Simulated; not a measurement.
# hypothetical CoOsPd2: which magnetic order is lowest, part 2 of 2

Wanted: the moments of hypothetical CoOsPd2 and the energy of each order that was tried.

Plane-wave spin-polarised DFT; first run at PBE; each input names its own settings.

So far, largest site moment (μB): step 4 (order 1, typed as ferro +) 1.59.

In doubt: couplings from runs with rigid moments are approximate, which bears on exchange couplings and what follows from them.

## 5. Start 2: antiferro q=(1/2,1/2,1/2) +−

Level of this step: PBE; plane-wave spin-polarised DFT, collinear, default PAW files, self-consistent single point.

Wavevectors q are in fractions of the reciprocal vectors of the first cell as typed.

Opposed moments come next; the k mesh has the same density, so that energies compare.

The cell is doubled to 8 atoms to hold this order.

Input file input.yaml:

```yaml
crystal:
  lattice:
    - [7.54794448, 0.0, 0.0]
    - [3.77397224, 3.77397224, 0.0]
    - [3.77397224, 0.0, 3.93328754]
  atoms:
    - { symbol: Os, position: [0.0, 0.0, 0.0] }
    - { symbol: Os, position: [0.5, 0.0, 0.0] }
    - { symbol: Co, position: [0.0, 0.5, 0.0], spin: 2.0 }
    - { symbol: Co, position: [0.5, 0.5, 0.0], spin: -2.0 }
    - { symbol: Pd, position: [0.0, 0.0, 0.5] }
    - { symbol: Pd, position: [0.5, 0.0, 0.5] }
    - { symbol: Pd, position: [0.5, 0.5, 0.5] }
    - { symbol: Pd, position: [0.0, 0.5, 0.5] }
magnetization:
  spin_polarized: true
kpoints:
  mp_grid: { grid: [6, 12, 12] }
hamiltonian:
  xc: pbe
scf:
  occupations: { method: fermi_dirac, width: 0.1 }
  lower_state_search: "off"
checkpoint:
  write: ground.run
  compress: false
  write_wavefunctions: false
  write_every: 100000
```

Started as:

```console
$ dft run input.yaml --threads 2 --pin off --max-ram 5120MiB --backend cpu --events-out ev --progress --plain --runs-dir out
```

Numbers of over 12 decimals in the logs are rounded to 6 here.

The program printed:

```text
[...]
Crystal: 8 atoms, lattice volume = 112.043 Å³
Basis set: ecut = 420 eV, 2173 PW (Γ)
Bands: 86, of which v1, the nominal top of the filled ones, is band 69 counted from 1 (68 counted from 0)
Symmetry: 16 space group operations
[...]
k-points: 100 of 864
[...]
Starting moments: Σ|m| = 4 μB on 2 of 8 sites
Starting magnetic order: antiferromagnet; a translation exchanges its spin sublattices: spin-degenerate at every k-point
[...]
SCF iter   1: F=—  HF=-60941.125429 eV  |F-HF|=—  |Δ(HF+E_count)|=         —  Δρ=2.52e-1 (↑2.52e-1 ↓2.52e-1)  dr2=3.49e2  dr2_m=1.04e1  M=0.000 μB ∫|m|=0.716 μB  β_m=0.30  ethr=3.10e-3  ⟨swp⟩=5.3  Hψ=27625  notcnv=0  defer=159
[...]
SCF iter  17: F=—  HF=-60910.119605 eV  |F-HF|=—  |Δ(HF+E_count)|=   1.02e-4  Δρ=2.18e-3 (↑2.18e-3 ↓2.18e-3)  dr2=2.08e-2  dr2_m=1.32e-4  M=0.000 μB ∫|m|=3.691 μB  β_m=0.30  ethr=9.26e-7  ⟨swp⟩=1.0  Hψ=8265  notcnv=0  defer=390
[...]
spin-set hold released at iteration 17 (site moments' squared step at or under half its running peak, from the soft ceiling on): the magnetisation degrees of freedom join the quasi-Newton model from the next iteration; the mixer history was flushed
SCF iter  18: F=—  HF=-60910.121695 eV  |F-HF|=—  |Δ(HF+E_count)|=   2.09e-3  Δρ=4.64e-3 (↑4.64e-3 ↓4.64e-3)  dr2=5.32e-2  dr2_m=7.40e-3  M=0.000 μB ∫|m|=3.602 μB  β_m=0.17  ethr=9.26e-7  ⟨swp⟩=2.0  Hψ=15756  notcnv=0  defer=390  recentre
[...]
SCF iter  25: F=-60910.119859 eV  HF=-60910.119859 eV  |F-HF|=1.31e-10  |Δ(HF+E_count)|=   1.75e-6  Δρ=2.35e-6 (↑2.35e-6 ↓2.35e-6)  dr2=5.16e-9  dr2_m=2.42e-9  M=0.000 μB ∫|m|=3.677 μB  ethr=7.25e-11  ⟨swp⟩=2.1  Hψ=24093  notcnv=0
SCF 1 converged in 25 iterations: F = -60910.119859 eV  dr2 = 5.16e-9
[...]
SCF converged after 25 iterations
Magnetization: 0.0000 μB (69.0000 up, 69.0000 down)
Absolute magnetization: 3.6925 μB (∫|ρ↑−ρ↓|, with the PAW one-centre terms)
[...]
Per-site moments (μB) at R_I (Å): [(3.914200599193769e-16, 1.100798), (-3.538535134339382e-16, 1.100798), (1.601757, 1.100798), (-1.601757, 1.100798), (3.5630246403153517e-19, 1.100798), (-8.119306486057995e-18, 1.100798), (1.6811591700177843e-16, 1.100798), (-1.7079013236515827e-16, 1.100798)]
Free energy (F): -60910.119859 eV
[...]
Internal energy: -60909.716107 eV  (E = F + TS)
E sigma→0 (E₀):  -60909.917983 eV
Entropy (-TS):   -0.403752 eV (-50.469 meV/atom)
Fermi energy:    20.697716 eV
[...]
```

The job ended after 46 s (2 threads of Arm Neoverse V2, shared host; peak memory 1.2 GiB; 91 s of CPU time).

Site moment by atom:

| atom | site moment (μB) |
| --- | --- |
| Os1 | 0.00 |
| Os2 | 0.00 |
| Co3 | 1.60 |
| Co4 | -1.60 |
| Pd5 | 0.00 |
| Pd6 | 0.00 |
| Pd7 | 0.00 |
| Pd8 | 0.00 |

The run ends antiferromagnetic, with moments up to 1.60 μB, 3.61 meV an atom above the first run in free energy.

## 6. Run 3 (antiferro q=(0,0,1/2) +−)

The density is converged from the given moments; the state reached depends on that start.

The cell is doubled to 8 atoms to hold this order.

This run holds the same structure in another cell (a 7.548 → 3.774 Å, b 5.337 → 3.774 Å, c 5.451 → 7.867 Å, α 60.7 → 90.0°, β 46.2 → 90.0°, γ 45.0 → 90.0°).

input.yaml, the sections that differ from step 5:

```yaml
crystal:
  lattice:
    - [3.77397224, 0.0, 0.0]
    - [0.0, 3.77397224, 0.0]
    - [0.0, 0.0, 7.86657508]
  atoms:
    - { symbol: Os, position: [0.0, 0.0, 0.0] }
    - { symbol: Os, position: [0.0, 0.0, 0.5] }
    - { symbol: Co, position: [0.5, 0.5, 0.0], spin: 2.0 }
    - { symbol: Co, position: [0.5, 0.5, 0.5], spin: -2.0 }
    - { symbol: Pd, position: [0.5, 0.0, 0.25] }
    - { symbol: Pd, position: [0.5, 0.0, 0.75] }
    - { symbol: Pd, position: [0.0, 0.5, 0.25] }
    - { symbol: Pd, position: [0.0, 0.5, 0.75] }
kpoints:
  mp_grid: { grid: [12, 12, 6] }
# magnetization, hamiltonian, scf, checkpoint: as in step 5
```

The program printed:

```text
[...]
Crystal: 8 atoms, lattice volume = 112.043 Å³
Basis set: ecut = 420 eV, 2179 PW (Γ)
Bands: 86, of which v1, the nominal top of the filled ones, is band 69 counted from 1 (68 counted from 0)
Symmetry: 16 space group operations
[...]
k-points: 112 of 864
[...]
Starting moments: Σ|m| = 4 μB on 2 of 8 sites
[...]
Free energy (F): -60910.158492 eV
[...]
Internal energy: -60909.734830 eV  (E = F + TS)
E sigma→0 (E₀):  -60909.946661 eV
Entropy (-TS):   -0.423663 eV (-52.958 meV/atom)
Fermi energy:    20.734044 eV
[...]
[key lines of the parts left out:]
SCF converged after 34 iterations
Magnetization: 0.0000 μB (69.0000 up, 69.0000 down)
```

Wall time 77 s (2 threads); peak memory 1.3 GiB.

Site moment by atom:

| atom | site moment (μB) |
| --- | --- |
| Os1 | 0.31 |
| Os2 | -0.31 |
| Co3 | 1.62 |
| Co4 | -1.62 |
| Pd5 | 0.00 |
| Pd6 | 0.00 |
| Pd7 | 0.00 |
| Pd8 | 0.00 |

The run ends antiferromagnetic, with moments up to 1.62 μB, 1.22 meV an atom below the first run in free energy.

## 7. Start 4: antiferro q=(1/2,1/2,0) +−

This order needs a doubled cell of 8 atoms.

This run holds the same structure in another cell (a 3.774 → 7.548 Å, b 3.774 → 5.337 Å, c 7.867 → 3.933 Å, γ 90.0 → 45.0°).

input.yaml, the sections that differ from step 6:

```yaml
crystal:
  lattice:
    - [7.54794448, 0.0, 0.0]
    - [3.77397224, 3.77397224, 0.0]
    - [0.0, 0.0, 3.93328754]
  atoms:
    - { symbol: Os, position: [0.0, 0.0, 0.0] }
    - { symbol: Os, position: [0.5, 0.0, 0.0] }
    - { symbol: Co, position: [0.0, 0.5, 0.0], spin: 2.0 }
    - { symbol: Co, position: [0.5, 0.5, 0.0], spin: -2.0 }
    - { symbol: Pd, position: [0.25, 0.0, 0.5] }
    - { symbol: Pd, position: [0.75, 0.0, 0.5] }
    - { symbol: Pd, position: [0.75, 0.5, 0.5] }
    - { symbol: Pd, position: [0.25, 0.5, 0.5] }
kpoints:
  mp_grid: { grid: [6, 12, 12] }
# magnetization, hamiltonian, scf, checkpoint: as in step 6
```

The program printed:

```text
[...]
Crystal: 8 atoms, lattice volume = 112.043 Å³
Basis set: ecut = 420 eV, 2173 PW (Γ)
Bands: 86, of which v1, the nominal top of the filled ones, is band 69 counted from 1 (68 counted from 0)
Symmetry: 16 space group operations
[...]
k-points: 112 of 864
[...]
Starting moments: Σ|m| = 4 μB on 2 of 8 sites
[...]
Free energy (F): -60910.163200 eV
[...]
Internal energy: -60909.754987 eV  (E = F + TS)
E sigma→0 (E₀):  -60909.959094 eV
Entropy (-TS):   -0.408214 eV (-51.027 meV/atom)
Fermi energy:    20.726679 eV
[...]
[key lines of the parts left out:]
SCF converged after 27 iterations
Magnetization: 0.0000 μB (69.0000 up, 69.0000 down)
```

Wall time 58 s (2 threads); peak memory 1.3 GiB; 1.9 min of CPU time.

The run ends antiferromagnetic, with moments up to 1.62 μB, 1.80 meV an atom below the first run in free energy.

## 8. Ranking

Lowest of the starts tried; no proof of the ground state. Ranking, by row:

| typed order | final state | order kept | energy over the lowest (meV an atom) | energy (meV a magnetic atom) | largest moment (μB) | net moment (μB a cell) | atoms |
| --- | --- | --- | --- | --- | --- | --- | --- |
| antiferro q=(1/2,1/2,0) +- | antiferromagnetic | yes | 0 | 0 | 1.622 | 0 | 8 |
| antiferro q=(0,0,1/2) +- | antiferromagnetic | yes | 0.588 | 2.354 | 1.621 | 0 | 8 |
| ferro + | ferromagnetic | yes | 1.805 | 7.22 | 1.594 | 2.441 | 4 |
| antiferro q=(1/2,1/2,1/2) +- | antiferromagnetic | yes | 5.418 | 21.67 | 1.602 | 0 | 8 |

## 9. Against a Heisenberg model

Couplings from a run on the lowest state (rigid moments), for some of the shells:

| pair | distance (Å) | mean J (meV) | range within the shell (meV) |
| --- | --- | --- | --- |
| Co–Co | 3.77 | -0.940 | 0 |
| Co–Co | 3.93 | -0.0513 | 0 |
| Co–Co | 5.34 | -2.96 | 0 |
| Co–Co | 5.45 | -1.41 | 0 |
| Co–Co | 6.63 | 0.338 | 0 |
| Co–Co | 7.55 | 0.503 | 0 |
| Co–Co | 7.87 | 0.125 | 0 |
| Co–Co | 8.44 | 0.0159 | 0 |
| Co–Co | 10.67 | 0.722 | 0 |

With E = −Σ J e·e over ordered pairs, summed pair by pair out to 11.93 Å, the orders cost (meV a magnetic atom):

| typed order | self-consistent | from the couplings |
| --- | --- | --- |
| antiferro q=(1/2,1/2,0) +- | 0.0 | 0.0 |
| antiferro q=(0,0,1/2) +- | 2.4 | 11.4 |
| ferro + | 7.2 | 27.0 |
| antiferro q=(1/2,1/2,1/2) +- | 21.7 | 28.2 |

## 10. Results

| Quantity | Value |
| --- | --- |
| lowest state found | antiferromagnetic (typed antiferro q=(1/2,1/2,0) +−) |
| largest site moment in that state | 1.62 μB |
| net moment a cell in that state | 0 μB |
| next state | antiferromagnetic, 2.35 meV a magnetic atom higher |

In words: Of the runs that finished, the antiferromagnetic state from the start «antiferro q=(1/2,1/2,0) +−» lies lowest, with moments up to 1.62 μB, 2.4 meV a magnetic atom below the next, another antiferromagnetic state. The moments on Co change by no more than 2 % between the orders, so they keep their size. A coupling run on the lowest state with moments reads a negative rotation (-16 meV a cell at q = (0.00, -0.50, 0.33) of its cell, a point of a coarse mesh), so another order, collinear or not, may lie lower; for orders in the ranking the self-consistent energies outweigh this reading. The couplings rank the orders as the self-consistent runs do; the largest miss is 19.8 meV, on an order at 7.22 meV. These are free energies at a smearing of 0.1 eV. Over both relaxations the volume changed by -4.5 %. The shortest Co–Co distance went from 3.74 to 3.77 Å.

What this leaves open: Only free energies at a smearing of 0.1 eV are compared; with states at the Fermi level the differences shift at zero width. Only the starts of this study were tried, which is no proof of the ground state: further patterns and wavevectors are not in the ranking. The program's own search for lower states was off in the run that this rests on. The compound is invented; its stability against other structures was not tested.

[Logs and program files are shortened in this print: banners, set-up blocks, solver, clock and traceback lines can be left out without a mark of their own.]

[Logs are printed without paths, hosts, clocks, repeated set-up lines and the standing remarks that a program may print on its own settings, such as how far it seeks lower states.]

[Hosts, paths, dates, database ids (printed as entryN), source tags and the programs' standing remarks are cut or masked in the printed files.]

[Where a cell is said to come from a database of computed structures, the database is the Materials Project.]
